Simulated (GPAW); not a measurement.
# Core-hole calculation of the O K edge in CaH2O2 (P3m1), part 4 of 4

Wanted: the O K-edge spectrum of CaH2O2 (P3m1), site by site, with its photon-energy scale.

GPAW 26.7.0; X-ray absorption from dipole matrix elements to empty bands, plane-wave PAW LDA.

So far. Step 7 (Spectrum with FCH, O atom 3): Main maxima below 24 eV (height): 0.7 eV (2.92), 4.6 eV (2.38), 9.4 eV (1.20) and 18.8 eV (0.93).  Step 7 (Spectrum with FCH, O atom 3): The hole costs E(hole) − E(ground) = 532.18 eV, and the lowest empty level of the hole cell on the spectrum's mesh lies at 3.53 eV, which puts the zero at 535.71 eV. With the free-atom term of -8.83 eV for this edge, the photon energy is 526.88 eV.

**8. Excitation energy, O atom 2**

Level of this step: plane-wave PAW DFT, LDA, self-consistent field (GPAW).

With the excited electron kept in the cell the system stays neutral, and the energy difference is an excitation energy by itself. In a small cell that electron takes up a good share of the lowest empty band, or all of one, which shifts the value from the true onset. Here the hole and the electron are spin-polarised, as in the real final state.

Changed against the first core-hole run: core hole from spin-paired to spin-polarised, with the smearing that suits a partly filled band.

scf.py

```python
import numpy as np
from ase import Atoms
from ase.parallel import parprint, paropen
from gpaw import GPAW, PW, FermiDirac, Mixer, MixerDif, setup_paths
from gpaw.test import gen
setup_paths.insert(0, '.')
gen('O', name='fch1s', xcname='LDA', corehole=(1, 0, 1), write_xml=True)
from gpaw.mpi import world
world.barrier()

atoms = Atoms('Ca6O12H12',
    cell=[[5.80370391, -3.35077002, 0],
     [-5.80370391, -3.35077002, 0],
     [0, 0, -9.245954]],
    scaled_positions=[[0, 0, 0.512488],
     [0.66666667, 0.33333333, 0.512488],
     [0, 0, 0.012488],
     [0.33333333, 0.66666667, 0.512488],
     [0.66666667, 0.33333333, 0.012488],
     [0.33333333, 0.66666667, 0.012488],
     [0, 0.66666667, 0.896055],
     [0.66666667, 0, 0.896055],
     [0, 0.66666667, 0.396055],
     [0.33333333, 0.33333333, 0.896055],
     [0.66666667, 0, 0.396055],
     [0.33333333, 0.33333333, 0.396055],
     [0.66666667, 0.66666667, 0.602512],
     [0.33333333, 0, 0.602512],
     [0.66666667, 0.66666667, 0.102512],
     [0, 0.33333333, 0.602512],
     [0.33333333, 0, 0.102512],
     [0, 0.33333333, 0.102512],
     [0, 0.66666667, 0.7904345],
     [0.66666667, 0, 0.7904345],
     [0, 0.66666667, 0.2904345],
     [0.33333333, 0.33333333, 0.7904345],
     [0.66666667, 0, 0.2904345],
     [0.33333333, 0.33333333, 0.2904345],
     [0.66666667, 0.66666667, 0.996081],
     [0.33333333, 0, 0.996081],
     [0.66666667, 0.66666667, 0.496081],
     [0, 0.33333333, 0.996081],
     [0.33333333, 0, 0.496081],
     [0, 0.33333333, 0.496081]],
    magmoms=[0.0, 0.0, 0.0, 0.0, 0.0, 0.0, 1.0, 0.0, 0.0, 0.0, 0.0, 0.0, 0.0, 0.0, 0.0, 0.0, 0.0, 0.0, 0.0, 0.0, 0.0, 0.0, 0.0, 0.0, 0.0, 0.0, 0.0, 0.0, 0.0, 0.0],
    pbc=True)
atoms.calc = calc = GPAW(legacy_gpaw=True, mode=PW(500), xc='LDA', setups={6: 'fch1s'},
    kpts={'size': (3, 3, 2), 'gamma': True}, occupations=FermiDirac(0.04),
    charge=-1, mixer=MixerDif(0.1, 5, 50), maxiter=150,
    convergence={'density': 0.0001}, txt='scf.txt')
energy = atoms.get_potential_energy() + calc.get_reference_energy()
ef = calc.get_fermi_level()
out = dict(energy=energy, fermi=ef, forces=atoms.get_forces().tolist(), magmoms=atoms.get_magnetic_moments().tolist())
parprint(f'all-electron energy {energy:.4f} eV, Fermi level {ef:.4f} eV')
ev = np.array([[calc.get_eigenvalues(k, s) for k in range(len(calc.get_ibz_k_points()))] for s in range(calc.get_number_of_spins())])
out['homo'], out['lumo'], out['counts'] = ev[ev < ef].max(), ev[ev > ef].min(), sorted(set((ev < ef).sum((0, 2)).tolist()))
out['filled'] = (ev[:, 0] < ef).sum(1).tolist()
import json
with paropen('out.json', 'w') as f:
    json.dump(out, f)
```

Launch:

```
OMP_NUM_THREADS=1 mpirun -n 4 gpaw python scf.py
```

Numbers of over 12 decimals in the logs are rounded to 6 here.

The program printed:

```text
Input parameters:
  charge: -1
  convergence: {density: 0.0001}
  kpts: {gamma: True,
         size: (3, 3, 2)}
  maxiter: 150
  mixer: {backend: pulay,
          beta: 0.1,
          method: difference,
          nmaxold: 5,
          weight: 50}
  mode: {ecut: 500.0,
         name: pw}
  occupations: {fixmagmom: False,
                name: fermi-dirac,
                width: 0.04}
  setups: {6: fch1s}

[...]
2s(2) :    -1.594915     1.065643
*s    :    -0.594915
2p(4) :    -1.067100     0.787205
*p    :    -0.067100
*d    :     0.000000
--------------------------------

Diagonalizing with gridspacing h=0.050

state   all-electron     PAW
-------------------------------
2s:      -1.594915    -1.596334
2p:      -1.067100    -1.073375
*d:                   -0.060686
*f:                   -0.013559
-------------------------------
all-electron energy -134925.4552 eV, Fermi level 4.3960 eV
[key lines of the parts left out:]
Converged after 20 iterations.
Dipole moment: (-0.260540, -0.150442, 13.688784) |e|*Ang
Free energy:   -197.209008
Fermi level: 4.39602
```

Run time: 2.9 min. Hardware: 4 MPI ranks of Arm Neoverse V2, shared host; peak memory 0.44 GiB.

The total-energy difference is 527.15 eV.

**9. Reference energy of the supercell**

The cell and mesh change for the next run, so it gets a reference energy of its own.

scf.py

```python
import numpy as np
from ase import Atoms
from ase.parallel import parprint, paropen
from gpaw import GPAW, PW, FermiDirac, Mixer, MixerDif, setup_paths
from gpaw.test import gen
setup_paths.insert(0, '.')
gen('O', name='nch1s', xcname='LDA', corehole=(1, 0, 0), write_xml=True)
from gpaw.mpi import world
world.barrier()

atoms = Atoms('Ca3O6H6',
    cell=[[-3.86913594, 0, 4.622977],
     [1.93456797, 3.35077002, 4.622977],
     [-1.93456797, 3.35077002, -4.622977]],
    scaled_positions=[[0.325008, 0.325008, 0.674992],
     [0.65834133, 0.65834133, 0.34165867],
     [0.99167467, 0.99167467, 0.00832533],
     [0.73596333, 0.40263, 0.93070333],
     [0.06929667, 0.73596333, 0.59737],
     [0.40263, 0.06929667, 0.26403667],
     [0.264992, 0.59832533, 0.06834133],
     [0.59832533, 0.93165867, 0.735008],
     [0.93165867, 0.264992, 0.40167467],
     [0.806377, 0.47304367, 0.86028967],
     [0.13971033, 0.806377, 0.52695633],
     [0.47304367, 0.13971033, 0.193623],
     [0.00261267, 0.335946, 0.33072067],
     [0.335946, 0.66927933, 0.99738733],
     [0.66927933, 0.00261267, 0.664054]],
    pbc=True)
atoms.calc = calc = GPAW(legacy_gpaw=True, mode=PW(500), xc='LDA', setups={3: 'nch1s'},
    kpts={'size': (4, 4, 4), 'gamma': True}, occupations=FermiDirac(0.02),
    charge=0, mixer=Mixer(0.1, 5, 50), maxiter=150,
    convergence={'density': 0.0001}, txt='scf.txt')
energy = atoms.get_potential_energy() + calc.get_reference_energy()
ef = calc.get_fermi_level()
out = dict(energy=energy, fermi=ef, forces=atoms.get_forces().tolist())
parprint(f'all-electron energy {energy:.4f} eV, Fermi level {ef:.4f} eV')
ev = np.array([[calc.get_eigenvalues(k, s) for k in range(len(calc.get_ibz_k_points()))] for s in range(calc.get_number_of_spins())])
out['homo'], out['lumo'], out['counts'] = ev[ev < ef].max(), ev[ev > ef].min(), sorted(set((ev < ef).sum((0, 2)).tolist()))
out['filled'] = (ev[:, 0] < ef).sum(1).tolist()
import json
with paropen('out.json', 'w') as f:
    json.dump(out, f)
```

The program printed:

```text
Input parameters:
  convergence: {density: 0.0001}
  kpts: {gamma: True,
         size: (4, 4, 4)}
  maxiter: 150
  mixer: {backend: pulay,
          beta: 0.1,
          method: separate,
          nmaxold: 5,
          weight: 50}
  mode: {ecut: 500.0,
         name: pw}
  occupations: {fixmagmom: False,
                name: fermi-dirac,
                width: 0.02}
  setups: {3: nch1s}

Initialize ...

[...]
--------------------------------
2s(2) :    -0.872866     1.079797
*s    :     0.127134
2p(4) :    -0.337925     0.876472
*p    :     0.662075
*d    :     0.000000
--------------------------------

Diagonalizing with gridspacing h=0.050

state   all-electron     PAW
-------------------------------
2s:      -0.872866    -0.873954
2p:      -0.337925    -0.341740
*d:                    0.050276
*f:                    0.077289
-------------------------------
all-electron energy -67726.2844 eV, Fermi level 0.9027 eV
[key lines of the parts left out:]
Converged after 18 iterations.
Dipole moment: (0.000000, 0.000000, 2.353536) |e|*Ang
Free energy:    -86.823641
Fermi level: 0.90268
```

The job ended after 39 s (4 MPI ranks; peak memory 0.3 GiB).

Reference energy: -67726.284 eV with the cores included.

**10. Spectrum with FCH, O atom 2**

A smaller cell brings the holes closer; here they are 6.0 Å apart.

Changed against the first core-hole run: supercell atoms from 30 to 15; the field's mesh follows (3×3×2 to 4×4×4).

xas.py

```python
import numpy as np
from ase import Atoms
from ase.parallel import parprint, paropen
from gpaw import GPAW, PW, FermiDirac, Mixer, MixerDif, setup_paths
from gpaw.test import gen
setup_paths.insert(0, '.')
gen('O', name='fch1s', xcname='LDA', corehole=(1, 0, 1), write_xml=True)
from gpaw.mpi import world
world.barrier()

atoms = Atoms('Ca3O6H6',
    cell=[[-3.86913594, 0, 4.622977],
     [1.93456797, 3.35077002, 4.622977],
     [-1.93456797, 3.35077002, -4.622977]],
    scaled_positions=[[0.325008, 0.325008, 0.674992],
     [0.65834133, 0.65834133, 0.34165867],
     [0.99167467, 0.99167467, 0.00832533],
     [0.73596333, 0.40263, 0.93070333],
     [0.06929667, 0.73596333, 0.59737],
     [0.40263, 0.06929667, 0.26403667],
     [0.264992, 0.59832533, 0.06834133],
     [0.59832533, 0.93165867, 0.735008],
     [0.93165867, 0.264992, 0.40167467],
     [0.806377, 0.47304367, 0.86028967],
     [0.13971033, 0.806377, 0.52695633],
     [0.47304367, 0.13971033, 0.193623],
     [0.00261267, 0.335946, 0.33072067],
     [0.335946, 0.66927933, 0.99738733],
     [0.66927933, 0.00261267, 0.664054]],
    pbc=True)
atoms.calc = calc = GPAW(legacy_gpaw=True, mode=PW(500), xc='LDA', setups={3: 'fch1s'},
    kpts={'size': (4, 4, 4), 'gamma': True}, occupations=FermiDirac(0.02),
    charge=0, mixer=Mixer(0.1, 5, 50), maxiter=150,
    convergence={'density': 0.0001}, txt='scf.txt')
energy = atoms.get_potential_energy() + calc.get_reference_energy()
ef = calc.get_fermi_level()
out = dict(energy=energy, fermi=ef, forces=atoms.get_forces().tolist())
parprint(f'all-electron energy {energy:.4f} eV, Fermi level {ef:.4f} eV')
ev = np.array([[calc.get_eigenvalues(k, s) for k in range(len(calc.get_ibz_k_points()))] for s in range(calc.get_number_of_spins())])
out['homo'], out['lumo'], out['counts'] = ev[ev < ef].max(), ev[ev > ef].min(), sorted(set((ev < ef).sum((0, 2)).tolist()))
out['filled'] = (ev[:, 0] < ef).sum(1).tolist()

from ase.units import Ha
from gpaw.xas import dipole_matrix_elements
nb = int(calc.get_number_of_electrons() / 2) + 110
top, nb = nb, nb + 8 + nb // 12
nscf = calc.fixed_density(kpts={'size': (4, 4, 4), 'gamma': True}, nbands=nb,
    convergence={'bands': top, 'eigenstates': 1e-5}, maxiter=60, txt='nscf.txt')
cell = atoms.cell.array
ops = [cell.T @ U.T @ np.linalg.inv(cell.T) for U in nscf.wfs.kd.symmetry.op_scc]
filled = [36]  # bands filled in the ground state, by spin
E = np.arange(-6, 34, 0.1)
fwhm = np.interp(E, [4, 25], [0.9, 3.5])
Y, X, zero, highest = 0, 0, 1e9, 1e9
for spin in range(nscf.get_number_of_spins()):
    wfs = nscf.wfs
    A = dipole_matrix_elements(wfs.setups[3])
    eps = np.zeros((wfs.kd.nibzkpts, nb))
    d = np.zeros((3, A.shape[1], wfs.kd.nibzkpts, nb), complex)
    for kpt in wfs.kpt_u:
        if kpt.s == spin and 3 in kpt.P_ani:
            eps[kpt.k] = kpt.eps_n * Ha
            d[:, :, kpt.k] = (kpt.weight * wfs.nspins / 2) ** 0.5 * np.inner(A, kpt.P_ani[3])
    world.sum(eps)
    world.sum(d)
    T = np.einsum('amkn,bmkn->abkn', d, d.conj()).real
    T = sum(np.einsum('ai,ijkn,bj->abkn', R, T, R) for R in ops) / len(ops)
    empty = np.ones_like(eps, bool) & (np.arange(nb) >= filled[spin])
    zero, highest = min(zero, eps[empty].min()), min(highest, eps[:, top - 1].min())
    lines = [(eps, T, empty)] if spin == 0 else lines + [(eps, T, empty)]
for eps, T, empty in lines:
    f = np.einsum('aakn->akn', T).reshape(3, -1)
    x = eps.ravel() - zero
    w = np.interp(x, E, fwhm) / 2.35482
    g = np.exp(-0.5 * ((E[:, None] - x) / w) ** 2) / (w * (2 * np.pi) ** 0.5)
    Y = Y + (f * empty.ravel()) @ g.T
    X = X + (f * ~empty.ravel()) @ g.T
out.update(E=E.round(2).tolist(), xas=Y.tolist(), xes=X.tolist(), zero=zero, valid=highest - zero, nk=len(eps), nb=nb)
for i in range(0, len(E), 10):
    parprint(f'{E[i]:7.2f}', *(f'{v:10.3e}' for v in Y[:, i]))
import json
with paropen('out.json', 'w') as f:
    json.dump(out, f)
```

Launch:

```
OMP_NUM_THREADS=1 mpirun -n 4 gpaw python xas.py
```

The program printed:

```text
Input parameters:
  convergence: {density: 0.0001}
  kpts: {gamma: True,
         size: (4, 4, 4)}
  maxiter: 150
  mixer: {backend: pulay,
          beta: 0.1,
          method: separate,
          nmaxold: 5,
          weight: 50}
  mode: {ecut: 500.0,
         name: pw}
  occupations: {fixmagmom: False,
                name: fermi-dirac,
                width: 0.02}
  setups: {3: fch1s}

Initialize ...

[...]
*p    :    -0.067100
*d    :     0.000000
--------------------------------

Diagonalizing with gridspacing h=0.050

state   all-electron     PAW
-------------------------------
2s:      -1.594915    -1.596334
2p:      -1.067100    -1.073375
*d:                   -0.060686
*f:                   -0.013559
-------------------------------
all-electron energy -67194.6464 eV, Fermi level 1.1191 eV
[...]
32.00  4.671e-05  4.671e-05  6.367e-05
  33.00  4.102e-05  4.102e-05  7.188e-05
[key lines of the parts left out:]
Converged after 19 iterations.
Dipole moment: (-0.696138, 0.100830, 2.466317) |e|*Ang
Free energy:   -105.852406
Fermi level: 1.11909
```

Run time: 2.7 min. Hardware: 4 MPI ranks; peak memory 0.5 GiB; 11 min of CPU time.

| E (eV) | first run | this run |
| --- | --- | --- |
| -2.0 | 0.00 | 0.00 |
| -1.0 | 0.00 | 0.00 |
| 0.0 | 0.24 | 0.09 |
| 1.0 | 1.18 | 1.10 |
| 2.0 | 1.84 | 1.02 |
| 3.0 | 1.24 | 1.54 |
| 4.0 | 1.55 | 1.29 |
| 5.0 | 2.08 | 2.02 |
| 6.0 | 1.14 | 1.81 |
| 7.0 | 0.69 | 0.82 |
| 8.0 | 0.72 | 0.68 |
| 9.0 | 0.79 | 0.81 |
| 10.0 | 0.97 | 0.96 |
| 11.0 | 1.00 | 1.00 |
| 12.0 | 0.74 | 0.82 |
| 13.0 | 0.55 | 0.61 |
| 14.0 | 0.54 | 0.52 |
| 15.0 | 0.70 | 0.67 |
| 16.0 | 0.87 | 0.87 |
| 17.0 | 0.95 | 0.95 |
| 18.0 | 0.96 | 0.97 |
| 19.0 | 0.88 | 0.93 |
| 20.0 | 0.77 | 0.84 |
| 21.0 | 0.74 | 0.77 |
| 22.0 | 0.73 | 0.73 |
| 23.0 | 0.67 | 0.68 |
| 24.0 | 0.61 | 0.62 |
| 25.0 | 0.61 | 0.61 |
| 26.0 | 0.67 | 0.65 |
| 27.0 | 0.73 | 0.71 |
| 28.0 | 0.76 | 0.77 |
| 29.0 | 0.78 | 0.81 |
| 30.0 | 0.76 | 0.81 |
| 31.0 | 0.74 | 0.78 |

Against the first run the r.m.s. difference is 22 %. A shift of +0.6 eV leaves 10 %. The highest intensity below 16 eV goes from 4.8 eV (2.12) to 5.4 eV (2.25).

The photon energy of the zero moves by -0.25 eV.

**11. What the core hole does**

Both curves are counted from their own zero, so only the shift of weight within the empty states shows.

| E (eV) | no hole | FCH |
| --- | --- | --- |
| -2.0 | 0.00 | 0.00 |
| -1.0 | 0.00 | 0.00 |
| 0.0 | 0.02 | 0.24 |
| 1.0 | 0.23 | 1.18 |
| 2.0 | 0.84 | 1.84 |
| 3.0 | 1.37 | 1.24 |
| 4.0 | 0.71 | 1.55 |
| 5.0 | 1.38 | 2.08 |
| 6.0 | 2.28 | 1.14 |
| 7.0 | 1.20 | 0.69 |
| 8.0 | 1.16 | 0.72 |
| 9.0 | 1.04 | 0.79 |
| 10.0 | 1.10 | 0.97 |
| 11.0 | 1.23 | 1.00 |
| 12.0 | 1.11 | 0.74 |
| 13.0 | 0.80 | 0.55 |
| 14.0 | 0.56 | 0.54 |
| 15.0 | 0.64 | 0.70 |
| 16.0 | 0.83 | 0.87 |
| 17.0 | 0.94 | 0.95 |
| 18.0 | 1.01 | 0.96 |
| 19.0 | 1.02 | 0.88 |
| 20.0 | 0.95 | 0.77 |
| 21.0 | 0.89 | 0.74 |
| 22.0 | 0.84 | 0.73 |
| 23.0 | 0.75 | 0.67 |
| 24.0 | 0.65 | 0.61 |
| 25.0 | 0.61 | 0.61 |
| 26.0 | 0.63 | 0.67 |
| 27.0 | 0.68 | 0.73 |
| 28.0 | 0.74 | 0.76 |
| 29.0 | 0.80 | 0.78 |
| 30.0 | 0.82 | 0.76 |
| 31.0 | 0.80 | 0.74 |

With each curve scaled to its own mean, the area from −2 to 6 eV with the hole is 8.7 against 5.8, and the centre of weight from −1 to 20 eV moves by -1.1 eV: the hole pulls the absorber's empty states down.

**12. The sites side by side**

| atom | surroundings | onset shift (eV) | energy of the highest intensity below 16 eV |
| --- | --- | --- | --- |
| 2 | 1 H at 0.98 Å and 3 Ca at 2.48 Å (distorted tetrahedral, site symmetry 3m) | +0.00 | 4.8 |
| 3 | 1 H at 0.98 Å and 3 Ca at 2.38 Å (4-fold, site symmetry 3m) | +0.25 | 0.7 |

On one energy scale, from the first site's zero:

| E (eV) | atom 2 | atom 3 |
| --- | --- | --- |
| -2.0 | 0.00 | 0.00 |
| -1.0 | 0.00 | 0.00 |
| 0.0 | 0.24 | 0.26 |
| 1.0 | 1.18 | 2.91 |
| 2.0 | 1.84 | 1.50 |
| 3.0 | 1.24 | 0.83 |
| 4.0 | 1.55 | 0.72 |
| 5.0 | 2.08 | 2.31 |
| 6.0 | 1.14 | 0.65 |
| 7.0 | 0.69 | 0.74 |
| 8.0 | 0.72 | 1.05 |
| 9.0 | 0.79 | 1.17 |
| 10.0 | 0.97 | 1.19 |
| 11.0 | 1.00 | 0.99 |
| 12.0 | 0.74 | 0.71 |
| 13.0 | 0.55 | 0.54 |
| 14.0 | 0.54 | 0.44 |
| 15.0 | 0.70 | 0.49 |
| 16.0 | 0.87 | 0.58 |
| 17.0 | 0.95 | 0.70 |
| 18.0 | 0.96 | 0.85 |
| 19.0 | 0.88 | 0.93 |
| 20.0 | 0.77 | 0.87 |
| 21.0 | 0.74 | 0.80 |
| 22.0 | 0.73 | 0.78 |
| 23.0 | 0.67 | 0.76 |
| 24.0 | 0.61 | 0.73 |
| 25.0 | 0.61 | 0.72 |
| 26.0 | 0.67 | 0.76 |
| 27.0 | 0.73 | 0.82 |
| 28.0 | 0.76 | 0.86 |
| 29.0 | 0.78 | 0.85 |
| 30.0 | 0.76 | 0.79 |
| 31.0 | 0.74 | 0.70 |

**13. Outcome**

- absorber and edge: O K, atom 2 of the ground-state input (counted from 1)
- surroundings: 1 H at 0.98 Å and 3 Ca at 2.48 Å (distorted tetrahedral, site symmetry 3m)
- highest intensity below 16 eV: 4.8 eV above the zero, height 2.12
- photon energy of the zero, with the added terms: 526.6 eV (raw 535.5 eV; LDA puts this hole about 4 eV below PBE, itself good to a few eV)

**Reading.** The O K edge of atom 2, with 1 H at 0.98 Å and 3 Ca at 2.48 Å (distorted tetrahedral, site symmetry 3m), has its highest intensity of the first 16 eV at 4.8 eV above the zero, near 531 eV in photon energy (LDA puts this hole about 4 eV below PBE, itself good to a few eV), 2.1 times the mean level of the first 20 eV (Gaussian full width 0.9 eV up to 4 eV, rising linearly to 3.5 eV at 25 eV). The O K spectra of the 2 sites differ in shape by up to 39 % r.m.s. after the best shift, and their zeros spread over 0.25 eV. With each curve scaled to its own mean, the area from −2 to 6 eV with the hole is 8.7 against 5.8, and the centre of weight from −1 to 20 eV moves by -1.1 eV: the hole pulls the absorber's empty states down. The neutral-cell energy with a spin-polarised hole lies +0.5 eV from the charged-cell zero, a gap made of the charged-cell error and of where the added electron settles. Changing the supercell atoms from 30 to 15 alters the shape by 22 % r.m.s., a modest effect on the whole. At the O K edge of atom 2 polarisation matters most near 0.8 eV, where the curves differ by 3.4 on this scale. The mesh is coarse (0.27 Å⁻¹ between points), so small maxima may be mesh ripples. Lifetime broadening is put in by hand, and intensities beyond about 20 eV depend on it and on the partial waves; weight that the partial waves miss at high energy is lost. The structure is a computed Materials Project entry and may be a hypothetical form.

[Banner, clock and machine lines of the logs are left out without a mark of their own.]

[Logs are printed without paths, hosts, clocks, repeated set-up lines and the standing remarks that a program may print on its own settings, such as how far it seeks lower states.]

[Hosts, paths, dates, database ids (printed as entryN), source tags and the programs' standing remarks are cut or masked in the printed files.]

[Lists of maxima count a maximum above −3 eV only where it reaches 4 % of the highest in the window and stands out from its surroundings by 2 % of it (1.5 % where it reaches 55 %); shoulders and weaker maxima are passed over, and of the rest the first, up to two pre-edge ones and the few strongest are named.]
